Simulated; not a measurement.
## How settings change the result for glassy 79SiO2-7BaO-7CaO-7Na2O (mol %) (166 atoms)

One fixed geometry of glassy 79SiO2-7BaO-7CaO-7Na2O (mol %) (166 atoms) is solved on a ladder of settings. A setting counts as converged where the r.m.s. difference of forces stays under 1 % of the r.m.s. force.

Program: an electronic-structure code. Level of theory: Kohn-Sham DFT, PBE, PAW (set soft_2), plane waves. Results are calculated unless marked as measured.

## (1) Set-up

The cell holds 166 atoms: 46 Si, 4 Ba, 4 Ca, 8 Na and 104 O. Its edges and angles: a = 13.295 Å, b = 13.295 Å, c = 13.295 Å, α = 90.0°, β = 90.0°, γ = 90.0°. 166 atoms (46 Si, 4 Ba, 4 Ca, 8 Na, 104 O) placed at random at 2.6 g/cm³, melted at 4000 K for 10 ps at fixed volume with the Morse and Coulomb pair potential with partial charges (Pedone, Malavasi, Menziani, Cormack and Segre, J. Phys. Chem. B 110, 11780 (2006)). Quenched from 4000 K to 300 K at 50 K/ps and fixed volume, held 10 ps at zero pressure.

Before any run, some limits are plain. The quench rate of 50 K/ps far exceeds what a furnace or splat quench reaches, so expect more defects and frozen-in strain than in a real sample. The network of bonds at the start is that of the classical potential that made the cell, and needn't be the one that DFT or experiment would give. Only the Γ point is sampled, in a cell whose shortest periodic width is 13 Å. Spin–orbit coupling is left out, which matters for the levels of the heavy elements.

## (2) Plane-wave single point

The first run fixes the reference, at a cutoff of 420 eV.

The input, input.yaml:

```yaml
crystal:
  lattice:
    - [13.29459, 0.0, 0.0]
    - [0.0, 13.29459, 0.0]
    - [0.0, 0.0, 13.29459]
  atoms:
    - { symbol: Si, position: [0.41633, 0.44553, 0.58535] }
    - { symbol: Si, position: [0.40864, 0.65011, 0.02211] }
    - { symbol: Si, position: [0.16787, 0.70759, 0.64338] }
    - { symbol: Si, position: [0.39479, 0.33727, 0.07763] }
    - { symbol: Si, position: [0.07318, 0.89984, 0.97043] }
    - { symbol: Si, position: [0.5448, 0.47393, 0.9461] }
    - { symbol: Si, position: [0.73725, 0.31879, 0.50918] }
    - { symbol: Si, position: [0.99772, 0.86494, 0.59101] }
    - { symbol: Si, position: [0.31294, 0.21363, 0.39487] }
    - { symbol: Si, position: [0.53461, 0.71793, 0.73531] }
    - { symbol: Si, position: [0.26132, 0.44537, 0.76485] }
    - { symbol: Si, position: [0.65174, 0.35927, 0.76974] }
    - { symbol: Si, position: [0.42108, 0.03961, 0.72802] }
    - { symbol: Si, position: [0.69452, 0.06484, 0.23391] }
    - { symbol: Si, position: [0.22705, 0.2214, 0.99133] }
    - { symbol: Si, position: [0.73166, 0.14133, 0.01419] }
    - { symbol: Si, position: [0.52478, 0.80637, 0.15903] }
    - { symbol: Si, position: [0.7405, 0.73266, 0.09679] }
    - { symbol: Si, position: [0.29264, 0.45439, 0.39179] }
    - { symbol: Si, position: [0.26778, 0.50863, 0.16162] }
    - { symbol: Si, position: [0.10821, 0.50237, 0.52575] }
    - { symbol: Si, position: [0.92716, 0.07887, 0.89058] }
    - { symbol: Si, position: [0.48809, 0.23546, 0.6487] }
    - { symbol: Si, position: [0.16352, 0.18233, 0.21834] }
    - { symbol: Si, position: [0.83504, 0.32988, 0.10567] }
    - { symbol: Si, position: [0.66966, 0.84304, 0.8907] }
    - { symbol: Si, position: [0.55781, 0.04588, 0.9155] }
    - { symbol: Si, position: [0.89357, 0.47226, 0.4203] }
    - { symbol: Si, position: [0.00955, 0.30398, 0.94438] }
    - { symbol: Si, position: [0.4831, 0.88617, 0.55986] }
    - { symbol: Si, position: [0.72482, 0.63291, 0.43811] }
    - { symbol: Si, position: [0.48047, 0.18701, 0.24504] }
    [... 128 atom lines left out ...]
    - { symbol: O, position: [0.93225, 0.33972, 0.03338] }
    - { symbol: O, position: [0.8898, 0.2845, 0.20568] }
    - { symbol: O, position: [0.04129, 0.17339, 0.64463] }
    - { symbol: O, position: [0.43663, 0.19457, 0.35959] }
    - { symbol: O, position: [0.9149, 0.9952, 0.16796] }
    - { symbol: O, position: [0.50481, 0.91315, 0.11182] }
kpoints:
  mp_grid: { grid: [1, 1, 1] }
hamiltonian:
  xc: pbe
scf:
  occupations: { method: fixed }
output:
  forces: true
  stress: true
  populations: intrinsic
  dos:
    method: { smearing: { sigma: 0.1 } }
    de: 0.1
    projected: { site_lists: { Ba: [Ba], Ca: [Ca], Na: [Na], O: [O], Si: [Si] } }
  eigenvalues: true
  write_density: true
  write_potential: true
  volumetric_format: npy
```

The run is started by

```sh
$ dft run input.yaml --threads 4 --pin off --max-ram 8192MiB --backend cpu --events-out ev --progress --plain --runs-dir out
```

Numbers of over 12 decimals in the logs are rounded to 6 here.

Output:

```text
Engine: dft, x86_64-unknown-linux-gnu
Pseudopotentials: kind: paw
Pseudopotential: Si, paw, valence charge 4, recommended cutoff 420 eV (normal), Si.paw
Pseudopotential: Ba, paw, valence charge 10, recommended cutoff 420 eV (normal), Ba.paw
Pseudopotential: Ca, paw, valence charge 10, recommended cutoff 420 eV (normal), Ca.paw
Pseudopotential: Na, paw, valence charge 9, recommended cutoff 420 eV (normal), Na.paw
Pseudopotential: O, paw, valence charge 6, recommended cutoff 420 eV (normal), O.paw
Functional definition: PBE
  parameter kappa = 0.804
  parameter beta = 0.066725
  exchange = pbe_x(kappa = kappa, mu = beta*pi^2/3)
  correlation = pbe_c(beta = beta)
Crystal: 166 atoms, lattice volume = 2349.767 Å³
Basis set: ecut = 420 eV, 45961 PW (Γ), exchange–correlation on 180×180×180 points (8 copies of the dense FFT grid, shifted against one another)
Bands: 646, of which v1, the nominal top of the filled ones, is band 480 counted from 1 (479 counted from 0)
Symmetry: 1 space group operations
Space group: P1 (ITA 1), of the structure as read, at distance tolerance 1.3e-4 Å
k-points: 1
Non-local potential: Si, projectors of the file, l = 0: 2, l = 1: 2, l = 2: 2
Non-local potential: Ba, projectors of the file, l = 0: 3, l = 1: 2, l = 2: 2, l = 3: 2
Non-local potential: Ca, projectors of the file, l = 0: 3, l = 1: 2, l = 2: 2
Non-local potential: Na, projectors of the file, l = 0: 3, l = 1: 2, l = 2: 1
Non-local potential: O, projectors of the file, l = 0: 2, l = 1: 2, l = 2: 1
PAW form: soft (Blöchl's): semilocal exchange-correlation on the pseudo side does not see the compensation charge
PAW one-centre angular grid: Si, 110 points (default); XC on 64 Gauss nodes
PAW one-centre angular grid: Ba, 194 points (default); XC on 64 Gauss nodes
PAW one-centre angular grid: Ca, 110 points (default); XC on 64 Gauss nodes
PAW one-centre angular grid: Na, 110 points (default); XC on 64 Gauss nodes
PAW one-centre angular grid: O, 110 points (default); XC on 64 Gauss nodes
Initial density: superposition of atomic densities (neutral atoms: chi_scale 0, normalization atom), corrected by the library's trained network
Initial wavefunctions: pseudopotential atomic-orbital guess
Functional: x = pbe(κ = 0.804, μ = 0.219515), c = pbe(β = 0.066725)
SCF iter   1: F=—  HF=-131391.515840 eV  |F-HF|=—  |Δ(HF+E_count)|=         —  Δρ=2.09e-3  dr2=1.81e-1  ethr=1.77e-3  ⟨swp⟩=5.0  Hψ=2548  notcnv=0  defer=163
preconditioner: auto → Resta (q_TF=auto, 2.350 Å⁻¹)  ε∞=3.0  [insulator: Δε(μ)=3.420 eV  Ē_g=16.558 eV  n_scr=484 (ndim 8)  ℏωp=23.3 eV  f_vac=0.161  ε∞_Penn≈3.0]
SCF iter   2: F=—  HF=-131391.502831 eV  |F-HF|=—  |Δ(HF+E_count)|=   1.30e-2  Δρ=1.09e-3  dr2=4.49e-2  ethr=1.88e-5  ⟨swp⟩=3.0  Hψ=1073  notcnv=0  defer=164
SCF iter   3: F=—  HF=-131391.502607 eV  |F-HF|=—  |Δ(HF+E_count)|=   2.24e-4  Δρ=5.51e-4  dr2=1.11e-2  ethr=4.67e-6  ⟨swp⟩=3.0  Hψ=830  notcnv=0  defer=164
SCF iter   4: F=—  HF=-131391.501125 eV  |F-HF|=—  |Δ(HF+E_count)|=   1.48e-3  Δρ=1.93e-4  dr2=1.03e-3  ethr=1.15e-6  ⟨swp⟩=2.0  Hψ=831  notcnv=0  defer=164
SCF iter   5: F=—  HF=-131391.501207 eV  |F-HF|=—  |Δ(HF+E_count)|=   8.20e-5  Δρ=1.18e-4  dr2=2.86e-4  ethr=1.08e-7  ⟨swp⟩=2.0  Hψ=829  notcnv=0  defer=164
SCF iter   6: F=—  HF=-131391.501245 eV  |F-HF|=—  |Δ(HF+E_count)|=   3.74e-5  Δρ=2.61e-5  dr2=1.54e-5  ethr=2.98e-8  ⟨swp⟩=2.0  Hψ=827  notcnv=0  defer=164
SCF iter   7: F=—  HF=-131391.501475 eV  |F-HF|=—  |Δ(HF+E_count)|=   2.30e-4  Δρ=1.33e-5  dr2=3.40e-6  ethr=1.60e-9  ⟨swp⟩=2.0  Hψ=1126  notcnv=0  defer=163
SCF iter   8: F=—  HF=-131391.501476 eV  |F-HF|=—  |Δ(HF+E_count)|=   1.51e-6  Δρ=5.80e-6  dr2=6.79e-7  ethr=3.55e-10  ⟨swp⟩=2.0  Hψ=928  notcnv=0  defer=163
SCF iter   9: F=-131391.501477 eV  HF=-131391.501477 eV  |F-HF|=2.30e-8  |Δ(HF+E_count)|=   2.00e-7  Δρ=1.65e-6  dr2=6.38e-8  ethr=1.04e-11  ⟨swp⟩=26.0  Hψ=6562  notcnv=0
SCF 1 converged in 9 iterations: F = -131391.501477 eV  dr2 = 6.38e-8
  greatest PAW one-centre occupation: 0.999 electrons in one spin orbital (limit 2), on the Na atom at site 59 (counted from 0), in its partial waves of l = 0
SCF converged after 9 iterations
Free energy (F): -131391.501477 eV
Harris-Foulkes:  -131391.501477 eV  (|F-HF|=2.30e-8)
Internal energy: -131391.501477 eV  (E = F + TS)
E sigma→0 (E₀):  -131391.501477 eV
Fermi energy:    4.239932 eV
--- Per-component energies (eV) ---
  E_band       = -5824.483526
  E_kinetic    = 23445.046531
  E_local      = -70872.640508  (includes V_loc(G=0)·N_el)
  E_nonlocal   = 7530.606594
  E_hartree    = 26231.917111
  E_xc         = -11855.675145
  E_vxc        = -13716.411718  (∫ρ·V_xc dr)
  E_paw        = -66580.644039  (= ΣΔE_a)
  E_vpaw       = -4675.188341  (= ΣTr[D̂ρ^β])
  E_aug_tail   = 0.266376  (compensation charges beyond the density's cutoff)
  E_ewald      = -39290.378397
  E_smearing   = -0.000000  (= −TS)
  E_closure    = 0.000000  (closes the sum)
  Σ components = -131391.501477   (vs F -131391.501477, Δ=0.00e0)
--- Forces (eV/Å), atoms counted from 1 ---
  atom   1  Si    -1.96016865    -2.31001849     0.09932464
  atom   2  Si    -0.03484475    -1.70237688    -0.36921548
  atom   3  Si     1.71827493    -0.72301724    -1.31424008
  atom   4  Si     0.75813048    -1.01988850    -2.25175284
  atom   5  Si    -2.53772858     3.35166728     0.72970867
  atom   6  Si    -1.45396982    -1.01217583     2.49270978
  atom   7  Si     0.07231293     0.64348021     1.81484861
  atom   8  Si     2.09206478    -0.58117011     1.16259090
  atom   9  Si     0.18059579     2.56607820    -1.98503183
  atom  10  Si    -1.38542226     3.00577894     0.98756020
  atom  11  Si     2.34340863     0.47139464    -0.74625943
  atom  12  Si    -2.90354129    -1.40562233     1.18294740
  atom  13  Si     0.61063537     0.62055160     2.10187773
  atom  14  Si    -2.11105950     3.69574667    -1.18467259
[...]
atom 165  O      1.19160068    -0.40457838     1.06065957
  atom 166  O      1.10662875     1.96391604    -1.15585354
  max |Σ_I F_I| component: 1.00e-4 eV/Å
--- Stress (GPa, compression-positive) ---
        5.904465       1.170693       0.562499
        1.170693       6.357608      -0.144547
        0.562497      -0.144547       5.375272
  P = ⅓ Tr σ = 5.8791 GPa (58.791 kbar)
--- Band table (eV) ---
  k-point 0: bands = ["-47.1677", "-46.8901", "-46.6151", "-46.1246", [... 630 levels ...], "13.1450", "13.1658", "13.1830", "13.1894", "13.2177", "13.2257", "13.2597", "13.2719", "13.2991", "13.3370", "13.3419", "13.3665"]
--- intrinsic populations: 166 sites ---
  site symbol       q [e]
     0     Si      2.2148
     1     Si      2.2412
     2     Si      2.2363
[...]
165      O      6.9328
  spilling = 0.000000 (of n_electrons = 960.000000)
```

Run time: 43 s. Hardware: 4 threads of Intel Xeon Platinum 8488C (Sapphire Rapids), shared host; peak memory 4 GiB; 2.7 min of CPU time.

The run gave:

| Property | Result |
| --- | --- |
| free energy | -131391.5015 eV |
| free energy per atom | -791.5151 eV/atom |
| SCF cycles | 9 |
| pressure | 5.879 GPa |
| r.m.s. force component | 1.329 eV/Å |
| longest force | 4.644 eV/Å |
| Fermi energy | 4.24 eV |
| gap (highest filled to lowest empty level) | 3.188 eV |

The r.m.s. force component of 1.3 eV/Å and the pressure of 5.9 GPa set the scale for the differences below.

## (3) Cutoff 350 eV

A lower cutoff means fewer plane waves; the question is what that does to the forces. It goes from 420 to 350 eV.

input.yaml: that of step 2 with these lines changed.

```diff
@@ -16,3 +16,3 @@
   stress: true
-  populations: intrinsic
+  populations: true
   dos:
@@ -22,4 +22,3 @@
   eigenvalues: true
-  write_density: true
-  write_potential: true
-  volumetric_format: npy
+basis:
+  ecutwfc: "350 eV"
```

Output:

```text
Warning: basis.ecutwfc = 350 eV is below the records' recommended 420 eV, and the density's cutoff is lower with it unless basis.ecutrho_ratio is high enough to keep the records' density cutoff: compare with a run at a higher cutoff
[...]
Crystal: 166 atoms, lattice volume = 2349.767 Å³
Basis set: ecut = 350 eV, 35033 PW (Γ), exchange–correlation on 180×180×180 points (8 copies of the dense FFT grid, shifted against one another)
Bands: 646, of which v1, the nominal top of the filled ones, is band 480 counted from 1 (479 counted from 0)
Symmetry: 1 space group operations
[...]
k-points: 1
[...]
SCF iter   1: F=—  HF=-131382.539688 eV  |F-HF|=—  |Δ(HF+E_count)|=         —  Δρ=5.36e-3  dr2=2.83e-1  ethr=1.77e-3  ⟨swp⟩=5.0  Hψ=2506  notcnv=0  defer=163
[...]
SCF iter   9: F=—  HF=-131382.591150 eV  |F-HF|=—  |Δ(HF+E_count)|=   5.23e-7  Δρ=3.12e-6  dr2=1.90e-7  ethr=1.04e-11  ⟨swp⟩=22.0  Hψ=4789  notcnv=0
SCF iter  10: F=-131382.591150 eV  HF=-131382.591150 eV  |F-HF|=9.98e-9  |Δ(HF+E_count)|=  2.04e-10  Δρ=7.47e-7  dr2=1.16e-8  ethr=1.04e-11  ⟨swp⟩=4.0  Hψ=1912  notcnv=0
SCF 1 converged in 10 iterations: F = -131382.591150 eV  dr2 = 1.16e-8
[...]
SCF converged after 10 iterations
Free energy (F): -131382.591150 eV
[...]
Internal energy: -131382.591150 eV  (E = F + TS)
E sigma→0 (E₀):  -131382.591150 eV
Fermi energy:    4.237838 eV
[...]
Σ components = -131382.591150   (vs F -131382.591150, Δ=0.00e0)
--- Forces (eV/Å), atoms counted from 1 ---
  atom   1  Si    -1.95874582    -2.31661751     0.09830240
  atom   2  Si    -0.03708538    -1.70597971    -0.37263934
  atom   3  Si     1.72032338    -0.72855764    -1.31428385
  atom   4  Si     0.75911139    -1.02757570    -2.25726443
[...]
atom 166  O      1.09429907     1.96204368    -1.15361055
  max |Σ_I F_I| component: 6.40e-5 eV/Å
--- Stress (GPa, compression-positive) ---
        5.827696       1.167136       0.557080
        1.167136       6.275233      -0.142128
        0.557077      -0.142129       5.287772
  P = ⅓ Tr σ = 5.7969 GPa (57.969 kbar)
--- Band table (eV) ---
[...]
--- Löwdin populations: 166 sites ---
  site symbol       q [e]
     0     Si      2.1916
     1     Si      2.2184
     2     Si      2.2130
[...]
165      O      6.8355
  spilling = 0.012570 (of n_electrons = 960.000000)
```

The job ended after 35 s (4 threads; peak memory 3.3 GiB).

The program notes that the cutoff lies under the one recommended for these potentials.

Forces differ from the reference by 7.3 meV/Å r.m.s., 0.55 % of their size, within a tolerance of 1 %; the energy by +54 meV/atom, the pressure by -0.082 GPa and the gap by -0.0066 eV.

## (4) Cutoff 250 eV

A lower cutoff means fewer plane waves; the question is what that does to the forces. It goes from 420 to 250 eV.

input.yaml: that of step 3 with these lines changed.

```diff
@@ -18,3 +18,3 @@
   dos:
-    method: { smearing: { sigma: 0.1 } }
+    method: { smearing: { sigma: 0.15 } }
     de: 0.1
@@ -23,2 +23,2 @@
 basis:
-  ecutwfc: "350 eV"
+  ecutwfc: "250 eV"
```

Output:

```text
[...]
Crystal: 166 atoms, lattice volume = 2349.767 Å³
Basis set: ecut = 250 eV, 21079 PW (Γ), exchange–correlation on 144×144×144 points (8 copies of the dense FFT grid, shifted against one another)
Bands: 646, of which v1, the nominal top of the filled ones, is band 480 counted from 1 (479 counted from 0)
Symmetry: 1 space group operations
[...]
k-points: 1
[...]
SCF iter   1: F=—  HF=-131194.384315 eV  |F-HF|=—  |Δ(HF+E_count)|=         —  Δρ=4.99e-2  dr2=1.85e1  ethr=1.77e-3  ⟨swp⟩=5.0  Hψ=2337  notcnv=0  defer=164
[...]
SCF iter  11: F=-131190.152313 eV  HF=-131190.152313 eV  |F-HF|=7.01e-9  |Δ(HF+E_count)|=   1.01e-8  Δρ=7.23e-7  dr2=1.43e-8  ethr=1.04e-11  ⟨swp⟩=21.0  Hψ=4497  notcnv=0
SCF 1 converged in 11 iterations: F = -131190.152313 eV  dr2 = 1.43e-8
[...]
SCF converged after 11 iterations
Free energy (F): -131190.152313 eV
[...]
Internal energy: -131190.152313 eV  (E = F + TS)
E sigma→0 (E₀):  -131190.152313 eV
Fermi energy:    4.248702 eV
[...]
--- Forces (eV/Å), atoms counted from 1 ---
  atom   1  Si    -1.81899456    -2.14232641     0.18551594
  atom   2  Si     0.05387413    -1.65986276    -0.29819265
  atom   3  Si     1.69038936    -0.67142051    -1.30893741
  atom   4  Si     0.73719273    -0.91387781    -2.16996429
  atom   5  Si    -2.55737374     3.27901221     0.70779660
  atom   6  Si    -1.45360837    -1.02652582     2.32740275
  atom   7  Si    -0.16322299     0.71068106     1.81849357
  atom   8  Si     2.04918187    -0.50007721     1.11142419
  atom   9  Si     0.12334586     2.43271429    -1.67595233
  atom  10  Si    -1.29804160     2.84055952     0.91910657
  atom  11  Si     2.26600136     0.29099787    -0.68155619
  atom  12  Si    -2.71933939    -1.51772864     1.20287776
  atom  13  Si     0.59410134     0.59110614     1.93894768
  atom  14  Si    -2.15676392     3.56649804    -1.11576313
[...]
atom 165  O      0.76989424    -0.33449942     0.99745789
  atom 166  O      1.41664854     2.01550421    -1.29299100
  max |Σ_I F_I| component: 1.30e-3 eV/Å
--- Stress (GPa, compression-positive) ---
        7.763632       1.218338       0.621859
        1.218338       8.311675      -0.179984
        0.621857      -0.179984       7.324562
  P = ⅓ Tr σ = 7.8000 GPa (78.000 kbar)
--- Band table (eV) ---
[...]
--- Löwdin populations: 166 sites ---
  site symbol       q [e]
     0     Si      2.1605
     1     Si      2.1881
     2     Si      2.1824
[...]
165      O      6.8624
  spilling = 0.011385 (of n_electrons = 960.000000)
```

Run time: 24 s. Hardware: 4 threads; peak memory 2.1 GiB; 91 s of CPU time.

Forces differ from the reference by 134 meV/Å r.m.s., 10 % of their size, far over a tolerance of 1 %; the energy by +1213 meV/atom, the pressure by +1.9 GPa and the gap by -0.11 eV. The setting is coarser than the default on purpose.

## (5) Dispersion D3(BJ)

Semilocal functionals miss long-range dispersion, so a term for it is added. Such a term doesn't depend on the density, so the levels stay.

This step: Kohn-Sham DFT, PBE+D3(BJ), PAW (set soft_2), plane waves.

input.yaml: that of step 4 with these lines changed.

```diff
@@ -11,2 +11,3 @@
   xc: pbe
+  dispersion: d3bj
 scf:
@@ -18,3 +19,3 @@
   dos:
-    method: { smearing: { sigma: 0.15 } }
+    method: { smearing: { sigma: 0.08 } }
     de: 0.1
@@ -22,3 +23 @@
   eigenvalues: true
-basis:
-  ecutwfc: "250 eV"
```

Output:

```text
[...]
Crystal: 166 atoms, lattice volume = 2349.767 Å³
Basis set: ecut = 420 eV, 45961 PW (Γ), exchange–correlation on 180×180×180 points (8 copies of the dense FFT grid, shifted against one another)
Bands: 646, of which v1, the nominal top of the filled ones, is band 480 counted from 1 (479 counted from 0)
Symmetry: 1 space group operations
[...]
k-points: 1
[...]
SCF iter   1: F=—  HF=-131416.050719 eV  |F-HF|=—  |Δ(HF+E_count)|=         —  Δρ=2.09e-3  dr2=1.81e-1  ethr=1.77e-3  ⟨swp⟩=5.0  Hψ=2548  notcnv=0  defer=163
[...]
SCF iter   8: F=—  HF=-131416.036355 eV  |F-HF|=—  |Δ(HF+E_count)|=   1.51e-6  Δρ=5.80e-6  dr2=6.79e-7  ethr=3.55e-10  ⟨swp⟩=2.0  Hψ=928  notcnv=0  defer=163
SCF iter   9: F=-131416.036355 eV  HF=-131416.036355 eV  |F-HF|=2.32e-8  |Δ(HF+E_count)|=   2.00e-7  Δρ=1.65e-6  dr2=6.37e-8  ethr=1.04e-11  ⟨swp⟩=22.0  Hψ=4830  notcnv=0
SCF 1 converged in 9 iterations: F = -131416.036355 eV  dr2 = 6.37e-8
[...]
SCF converged after 9 iterations
Free energy (F): -131416.036355 eV
[...]
Internal energy: -131416.036355 eV  (E = F + TS)
E sigma→0 (E₀):  -131416.036355 eV
Fermi energy:    4.239932 eV
[...]
Σ components = -131416.036355   (vs F -131416.036355, Δ=0.00e0)
--- Forces (eV/Å), atoms counted from 1 ---
  atom   1  Si    -1.95743194    -2.30162713     0.10815888
  atom   2  Si    -0.00188034    -1.70850955    -0.36656601
  atom   3  Si     1.70874309    -0.74369498    -1.31070777
  atom   4  Si     0.76187811    -1.01871070    -2.23884794
[...]
atom 166  O      1.12318561     1.96659153    -1.15734437
  max |Σ_I F_I| component: 1.13e-4 eV/Å
--- Stress (GPa, compression-positive) ---
        4.151139       1.171770       0.567537
        1.171770       4.587783      -0.145975
        0.567534      -0.145976       3.600483
  P = ⅓ Tr σ = 4.1131 GPa (41.131 kbar)
--- Band table (eV) ---
[...]
--- Löwdin populations: 166 sites ---
  site symbol       q [e]
     0     Si      2.1968
     1     Si      2.2234
     2     Si      2.2181
[...]
165      O      6.8304
  spilling = 0.012847 (of n_electrons = 960.000000)
```

Run time: 43 s. Hardware: 4 threads; peak memory 4 GiB.

Forces differ from the reference by 7.8 meV/Å r.m.s., 0.59 % of their size; the pressure by -1.8 GPa.

(Part 1 of 2 ends here.)

[Logs are printed without paths, hosts, clocks, repeated set-up lines and the standing remarks that a program may print on its own settings, such as how far it seeks lower states.]

[Hosts, paths, dates, database ids (printed as entryN), source tags and the programs' standing remarks are cut or masked in the printed files.]
